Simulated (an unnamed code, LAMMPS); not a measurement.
# An extra electron or hole in a frame of amorphous polyisobutylene (as short chains C22H46) from 580 K (136 atoms)

Aim: add and remove one electron in a frame of amorphous polyisobutylene (as short chains C22H46) from 580 K (136 atoms), with atoms held and relaxed, and read trapping energy and localisation.

Program: the unnamed code. Level of theory: Kohn-Sham DFT, LDA, PAW (set soft_2), plane waves. Results are calculated unless marked as measured.

**1. Set-up**

The cell holds 136 atoms: 44 C and 92 H. Cell: a = 11.232 Å, b = 11.232 Å, c = 11.232 Å, α = 90.0°, β = 90.0°, γ = 90.0°. 2 polyisobutylene chains of 5 units with methyl end groups placed at random, at 0.728 g/cm³; overlaps pushed apart, then 20 ps at 800 K with MMFF94 bonds, angles, torsions, charges and radii (Halgren, J. Comput. Chem. 17, 490 (1996)) in harmonic and 12-6 forms. Snapshot after 30 ps at 580 K and fixed volume.

Limits known from the start: The network of contacts between molecules at the start is that of the classical potential that made the cell, and needn't be the one that DFT or experiment would give. Only the Γ point is sampled, in a cell whose shortest periodic width is 11 Å.

**2. Single point at the start**

The forces at the start show how far the geometry lies from a minimum of this functional.

input.yaml reads:

```yaml
crystal:
  lattice:
    - [11.23193, 0.0, 0.0]
    - [0.0, 11.23193, 0.0]
    - [0.0, 0.0, 11.23193]
  atoms:
    - { symbol: C, position: [0.79161, 0.49182, 0.5559] }
    - { symbol: C, position: [0.83747, 0.44729, 0.67941] }
    - { symbol: C, position: [0.74479, 0.35588, 0.73586] }
    - { symbol: C, position: [0.8149, 0.32726, 0.84022] }
    - { symbol: C, position: [0.72541, 0.25778, 0.64785] }
    - { symbol: C, position: [0.62978, 0.42369, 0.7789] }
    - { symbol: C, position: [0.54804, 0.35377, 0.86086] }
    - { symbol: C, position: [0.54487, 0.22101, 0.83726] }
    - { symbol: C, position: [0.5896, 0.36949, 0.98595] }
    - { symbol: C, position: [0.41681, 0.40826, 0.83557] }
    - { symbol: C, position: [0.29162, 0.37717, 0.8857] }
    - { symbol: C, position: [0.21539, 0.48545, 0.85433] }
    - { symbol: C, position: [0.25655, 0.26728, 0.82402] }
    - { symbol: C, position: [0.29904, 0.35145, 0.02422] }
    - { symbol: C, position: [0.1866, 0.35843, 0.11324] }
    - { symbol: C, position: [0.15049, 0.49006, 0.13473] }
    - { symbol: C, position: [0.09031, 0.2851, 0.05919] }
    - { symbol: C, position: [0.21485, 0.30098, 0.22558] }
    - { symbol: C, position: [0.3131, 0.35239, 0.32185] }
    - { symbol: C, position: [0.37071, 0.24889, 0.37491] }
    - { symbol: C, position: [0.25142, 0.4189, 0.42339] }
    - { symbol: C, position: [0.41102, 0.42828, 0.26863] }
    - { symbol: H, position: [0.81168, 0.40923, 0.5021] }
    - { symbol: H, position: [0.85955, 0.55906, 0.52207] }
    - { symbol: H, position: [0.69976, 0.52105, 0.56415] }
    - { symbol: H, position: [0.83571, 0.52055, 0.7387] }
    - { symbol: H, position: [0.93197, 0.41181, 0.67709] }
    - { symbol: H, position: [0.90078, 0.27857, 0.81967] }
    - { symbol: H, position: [0.77268, 0.25469, 0.88802] }
    - { symbol: H, position: [0.83813, 0.39517, 0.90517] }
    - { symbol: H, position: [0.78857, 0.25674, 0.56699] }
    - { symbol: H, position: [0.72867, 0.17059, 0.69056] }
    [... 98 atom lines left out ...]
    - { symbol: H, position: [0.46666, 0.74666, 0.50986] }
    - { symbol: H, position: [0.44023, 0.89883, 0.49482] }
    - { symbol: H, position: [0.56384, 0.8456, 0.58474] }
    - { symbol: H, position: [0.41417, 0.72131, 0.83764] }
    - { symbol: H, position: [0.53817, 0.71047, 0.73458] }
    - { symbol: H, position: [0.41139, 0.61991, 0.71168] }
kpoints:
  mp_grid: { grid: [1, 1, 1] }
hamiltonian:
  xc: lda
scf:
  occupations: { method: fixed }
output:
  forces: true
```

On the command line:

```
dft run input.yaml --threads 4 --pin off --max-ram 8192MiB --backend cpu --events-out ev --progress --plain --runs-dir out
```

Numbers of over 12 decimals in the logs are rounded to 6 here.

The program printed:

```text
[...]
Pseudopotentials: kind: paw
Pseudopotential: C, paw, valence charge 4, recommended cutoff 420 eV (normal), C.paw
Pseudopotential: H, paw, valence charge 1, recommended cutoff 420 eV (normal), H.paw
[...]
Crystal: 136 atoms, lattice volume = 1416.978 Å³
Basis set: ecut = 420 eV, 27633 PW (Γ)
Bands: 270, of which v1, the nominal top of the filled ones, is band 134 counted from 1 (133 counted from 0)
Symmetry: 1 space group operations
Space group: P1 (ITA 1), of the structure as read, at distance tolerance 1.1e-4 Å
k-points: 1
[...]
Initial density: superposition of atomic densities (neutral atoms: chi_scale 0, normalization atom), corrected by the library's trained network
Initial wavefunctions: pseudopotential atomic-orbital guess
[...]
SCF iter   1: F=—  HF=-12135.430086 eV  |F-HF|=—  |Δ(HF+E_count)|=         —  Δρ=8.26e-3  dr2=7.26e-1  ethr=1.77e-3  ⟨swp⟩=5.0  Hψ=856  notcnv=0  defer=134
preconditioner: auto → Resta (q_TF=auto, 2.067 Å⁻¹)  ε∞=2.2  [insulator: Δε(μ)=4.436 eV  Ē_g=15.050 eV  n_scr=202 (ndim 8)  ℏωp=16.1 eV  f_vac=0.318  ε∞_Penn≈2.2]
SCF iter   2: F=—  HF=-12135.262233 eV  |F-HF|=—  |Δ(HF+E_count)|=   1.68e-1  Δρ=3.44e-3  dr2=1.18e-1  ethr=2.71e-4  ⟨swp⟩=3.0  Hψ=413  notcnv=0  defer=134
SCF iter   3: F=—  HF=-12135.255454 eV  |F-HF|=—  |Δ(HF+E_count)|=   6.78e-3  Δρ=9.20e-4  dr2=1.34e-2  ethr=4.40e-5  ⟨swp⟩=4.0  Hψ=279  notcnv=0  defer=35
automatic band count: iteration 3 solves 171 bands in place of 270: the levels show a gap, and the empty bands left out lie too high to hold charge; the band table lists the bands solved (type scf.n_extra_bands for more)
SCF iter   4: F=—  HF=-12135.261544 eV  |F-HF|=—  |Δ(HF+E_count)|=   6.09e-3  Δρ=1.99e-4  dr2=1.35e-3  ethr=5.01e-6  ⟨swp⟩=3.0  Hψ=249  notcnv=0  defer=35
SCF iter   5: F=—  HF=-12135.263764 eV  |F-HF|=—  |Δ(HF+E_count)|=   2.22e-3  Δρ=1.07e-4  dr2=2.64e-4  ethr=5.02e-7  ⟨swp⟩=3.0  Hψ=268  notcnv=0  defer=35
SCF iter   6: F=—  HF=-12135.264201 eV  |F-HF|=—  |Δ(HF+E_count)|=   4.36e-4  Δρ=2.91e-5  dr2=1.90e-5  ethr=9.85e-8  ⟨swp⟩=3.0  Hψ=278  notcnv=0  defer=35
SCF iter   7: F=—  HF=-12135.263100 eV  |F-HF|=—  |Δ(HF+E_count)|=   1.10e-3  Δρ=1.15e-5  dr2=2.24e-6  ethr=7.10e-9  ⟨swp⟩=2.0  Hψ=305  notcnv=0  defer=35
SCF iter   8: F=—  HF=-12135.263103 eV  |F-HF|=—  |Δ(HF+E_count)|=   2.73e-6  Δρ=3.50e-6  dr2=2.12e-7  ethr=8.36e-10  ⟨swp⟩=2.0  Hψ=275  notcnv=0  defer=35
SCF iter   9: F=-12135.263103 eV  HF=-12135.263103 eV  |F-HF|=4.04e-8  |Δ(HF+E_count)|=   3.62e-7  Δρ=7.58e-7  dr2=1.71e-8  ethr=3.73e-11  ⟨swp⟩=4.0  Hψ=542  notcnv=0
SCF 1 converged in 9 iterations: F = -12135.263103 eV  dr2 = 1.71e-8
[...]
SCF converged after 9 iterations
Free energy (F): -12135.263103 eV
Harris-Foulkes:  -12135.263103 eV  (|F-HF|=4.04e-8)
Internal energy: -12135.263103 eV  (E = F + TS)
E sigma→0 (E₀):  -12135.263103 eV
Fermi energy:    -2.145613 eV
--- Per-component energies (eV) ---
[...]
Σ components = -12135.263103   (vs F -12135.263103, Δ=0.00e0)
--- Forces (eV/Å), atoms counted from 1 ---
  atom   1  C      3.35378621    -1.15440871     0.65691731
  atom   2  C     -1.78753946    -0.16938332    -1.77761120
  atom   3  C      1.15031574     3.09882196    -0.86588470
  atom   4  C      1.62937817    -3.37140376     1.40931378
[...]
atom 136  H     -0.22826370     0.08471602    -0.33925240
  max |Σ_I F_I| component: 4.04e-5 eV/Å
```

The job ended after 21 s (4 threads of AMD EPYC (Zen 3), shared host; peak memory 1.2 GiB).

Reading the cycles: dr2 is the Hartree energy of the density residual (eV), the measure of convergence; HF is the Harris–Foulkes estimate of the energy, which meets the free energy F at convergence.

The r.m.s. force at the start is 1.2 eV/Å.

**3. Relaxation**

The atoms are relaxed in the fixed cell, aiming at the force tolerance of the input.

input.yaml reads:

```yaml
crystal:
  lattice:
    - [11.23193, 0.0, 0.0]
    - [0.0, 11.23193, 0.0]
    - [0.0, 0.0, 11.23193]
  atoms:
    [... the 136 atom lines of step 2 ...]
kpoints:
  mp_grid: { grid: [1, 1, 1] }
hamiltonian:
  xc: lda
scf:
  occupations: { method: fixed }
output:
  forces: true
relax:
  f_tol: 0.05
  max_steps: 120
```

The program printed:

```text
[...]
Crystal: 136 atoms, lattice volume = 1416.978 Å³
Basis set: ecut = 420 eV, 27633 PW (Γ)
Bands: 270, of which v1, the nominal top of the filled ones, is band 134 counted from 1 (133 counted from 0)
Symmetry: 1 space group operations
[...]
k-points: 1
[...]
SCF iter   1: F=—  HF=-12135.430086 eV  |F-HF|=—  |Δ(HF+E_count)|=         —  Δρ=8.26e-3  dr2=7.26e-1  ethr=1.77e-3  ⟨swp⟩=5.0  Hψ=856  notcnv=0  defer=134
[...]
SCF iter   7: F=-12135.263102 eV  HF=-12135.263100 eV  |F-HF|=2.17e-6  |Δ(HF+E_count)|=   3.65e-5  Δρ=1.15e-5  dr2=2.30e-6  ethr=6.98e-9  ⟨swp⟩=4.0  Hψ=446  notcnv=0
SCF 1 converged in 7 iterations: F = -12135.263102 eV  dr2 = 2.30e-6
[...]
relax step   1: F+E_penalty+E_count = -12135.26310201 eV  Δ(F+E_penalty+E_count) = +0.000e0 eV  max|allowed force component| = 5.149e0 eV/Å  Δτ_max = 0.0000 Å  (7 SCF iters, dr2 threshold 6.25e-5 eV, accepted)
[... from here on, the SCF cycles and remarks between the steps are left out ...]
relax step   2: F+E_penalty+E_count = -12142.21613954 eV  Δ(F+E_penalty+E_count) = -6.953e0 eV  max|allowed force component| = 1.877e0 eV/Å  Δτ_max = 0.1948 Å  (6 SCF iters, dr2 threshold 1.00e-4 eV, accepted)
relax step   3: F+E_penalty+E_count = -12143.71378394 eV  Δ(F+E_penalty+E_count) = -1.498e0 eV  max|allowed force component| = 5.055e-1 eV/Å  Δτ_max = 0.1973 Å  (5 SCF iters, dr2 threshold 1.00e-4 eV, accepted)
relax step   4: F+E_penalty+E_count = -12144.13754900 eV  Δ(F+E_penalty+E_count) = -4.238e-1 eV  max|allowed force component| = 3.681e-1 eV/Å  Δτ_max = 0.1947 Å  (6 SCF iters, dr2 threshold 1.85e-5 eV, accepted)
relax step   5: F+E_penalty+E_count = -12144.39333470 eV  Δ(F+E_penalty+E_count) = -2.558e-1 eV  max|allowed force component| = 2.020e-1 eV/Å  Δτ_max = 0.2000 Å  (6 SCF iters, dr2 threshold 9.83e-6 eV, accepted)
relax step   6: F+E_penalty+E_count = -12144.52068102 eV  Δ(F+E_penalty+E_count) = -1.273e-1 eV  max|allowed force component| = 1.519e-1 eV/Å  Δτ_max = 0.2000 Å  (6 SCF iters, dr2 threshold 1.23e-5 eV, accepted)
relax step   7: F+E_penalty+E_count = -12144.58483083 eV  Δ(F+E_penalty+E_count) = -6.415e-2 eV  max|allowed force component| = 1.836e-1 eV/Å  Δτ_max = 0.2000 Å  (6 SCF iters, dr2 threshold 6.95e-6 eV, accepted)
relax step   8: F+E_penalty+E_count = -12144.63297076 eV  Δ(F+E_penalty+E_count) = -4.814e-2 eV  max|allowed force component| = 4.713e-1 eV/Å  Δτ_max = 0.1996 Å  (5 SCF iters, dr2 threshold 1.91e-5 eV, accepted)
relax step   9: F+E_penalty+E_count = -12144.67884993 eV  Δ(F+E_penalty+E_count) = -4.588e-2 eV  max|allowed force component| = 5.036e-1 eV/Å  Δτ_max = 0.1904 Å  (5 SCF iters, dr2 threshold 1.00e-4 eV, accepted)
relax step  10: F+E_penalty+E_count = -12144.73588600 eV  Δ(F+E_penalty+E_count) = -5.704e-2 eV  max|allowed force component| = 9.658e-2 eV/Å  Δτ_max = 0.2000 Å  (5 SCF iters, dr2 threshold 1.00e-4 eV, accepted)
relax step  11: F+E_penalty+E_count = -12144.75444507 eV  Δ(F+E_penalty+E_count) = -1.856e-2 eV  max|allowed force component| = 2.079e-1 eV/Å  Δτ_max = 0.2000 Å  (7 SCF iters, accepted)
relax step  12: F+E_penalty+E_count = -12144.77894916 eV  Δ(F+E_penalty+E_count) = -2.450e-2 eV  max|allowed force component| = 2.472e-2 eV/Å  Δτ_max = 0.1144 Å  (6 SCF iters, dr2 threshold 2.70e-6 eV, accepted)
relax step  13: F+E_penalty+E_count = -12144.77894923 eV  Δ(F+E_penalty+E_count) = -7.435e-8 eV  max|allowed force component| = 2.471e-2 eV/Å  Δτ_max = 0.0000 Å  (2 SCF iters, accepted)
relax step  14: F+E_penalty+E_count = -12144.78711888 eV  Δ(F+E_penalty+E_count) = -8.170e-3 eV  max|allowed force component| = 1.540e-1 eV/Å  Δτ_max = 0.1267 Å  (7 SCF iters, accepted)
relax step  15: F+E_penalty+E_count = -12144.79507771 eV  Δ(F+E_penalty+E_count) = -7.959e-3 eV  max|allowed force component| = 1.164e-1 eV/Å  Δτ_max = 0.1061 Å  (5 SCF iters, dr2 threshold 2.37e-5 eV, accepted)
relax step  16: F+E_penalty+E_count = -12144.80848751 eV  Δ(F+E_penalty+E_count) = -1.341e-2 eV  max|allowed force component| = 9.166e-2 eV/Å  Δτ_max = 0.1977 Å  (6 SCF iters, dr2 threshold 7.75e-6 eV, accepted)
relax step  17: F+E_penalty+E_count = -12144.81677527 eV  Δ(F+E_penalty+E_count) = -8.288e-3 eV  max|allowed force component| = 9.357e-2 eV/Å  Δτ_max = 0.1956 Å  (6 SCF iters, dr2 threshold 4.80e-6 eV, accepted)
relax step  18: F+E_penalty+E_count = -12144.82368493 eV  Δ(F+E_penalty+E_count) = -6.910e-3 eV  max|allowed force component| = 1.342e-1 eV/Å  Δτ_max = 0.1726 Å  (6 SCF iters, dr2 threshold 5.43e-6 eV, accepted)
relax step  19: F+E_penalty+E_count = -12144.82834704 eV  Δ(F+E_penalty+E_count) = -4.662e-3 eV  max|allowed force component| = 1.184e-1 eV/Å  Δτ_max = 0.0670 Å  (5 SCF iters, dr2 threshold 1.80e-5 eV, accepted)
relax step  20: F+E_penalty+E_count = -12144.83319833 eV  Δ(F+E_penalty+E_count) = -4.851e-3 eV  max|allowed force component| = 5.244e-2 eV/Å  Δτ_max = 0.1293 Å  (6 SCF iters, dr2 threshold 1.09e-5 eV, accepted)
relax step  21: F+E_penalty+E_count = -12144.83535159 eV  Δ(F+E_penalty+E_count) = -2.153e-3 eV  max|allowed force component| = 3.550e-2 eV/Å  Δτ_max = 0.0238 Å  (6 SCF iters, accepted)
SCF converged after 6 iterations
Free energy (F): -12144.835352 eV
[...]
Internal energy: -12144.835352 eV  (E = F + TS)
E sigma→0 (E₀):  -12144.835352 eV
Fermi energy:    -2.558571 eV
[...]
Σ components = -12144.835352   (vs F -12144.835352, Δ=0.00e0)
--- Forces (eV/Å), atoms counted from 1 ---
  atom   1  C     -0.01281795    -0.00577692    -0.00552815
  atom   2  C     -0.00283185     0.01156744     0.00250662
  atom   3  C      0.00376813    -0.00331419    -0.00184549
  atom   4  C     -0.00680116    -0.00041165     0.00142599
[...]
atom 136  H      0.00360016     0.00935804     0.00841454
  max |Σ_I F_I| component: 5.14e-5 eV/Å
--- Relaxed structure (21 steps of the walk, 21 accepted, 0 SCFs on fresh bases) ---
  F+E_penalty+E_count = -12144.83535159 eV   max|allowed force component| = 3.550e-2 eV/Å
  atoms:
    - { symbol: C, position: [0.741268, 0.530585, 0.588398] }
    - { symbol: C, position: [0.803662, 0.470392, 0.691047] }
    - { symbol: C, position: [0.739230, 0.363852, 0.747312] }
    - { symbol: C, position: [0.817714, 0.321305, 0.848587] }
[...]
- { symbol: H, position: [0.441725, 0.643434, 0.635228] }
```

Elapsed: 6.1 min, on 4 threads; peak memory 1.2 GiB; 12 min of CPU time.

The relaxation converged after 21 steps, 9.57 eV below its start, with a largest force component of 0.036 eV/Å.

[end of part 1 of 4]

[Logs are printed without paths, hosts, clocks, repeated set-up lines and the standing remarks that a program may print on its own settings, such as how far it seeks lower states.]

[Hosts, paths, dates, database ids (printed as entryN), source tags and the programs' standing remarks are cut or masked in the printed files.]

[The MMFF94 radii named for the starting cell were scaled by 0.96; in molecules described by MMFF94, hydrogen bound to N, O or S took a small fixed 12-6 site in their place.]
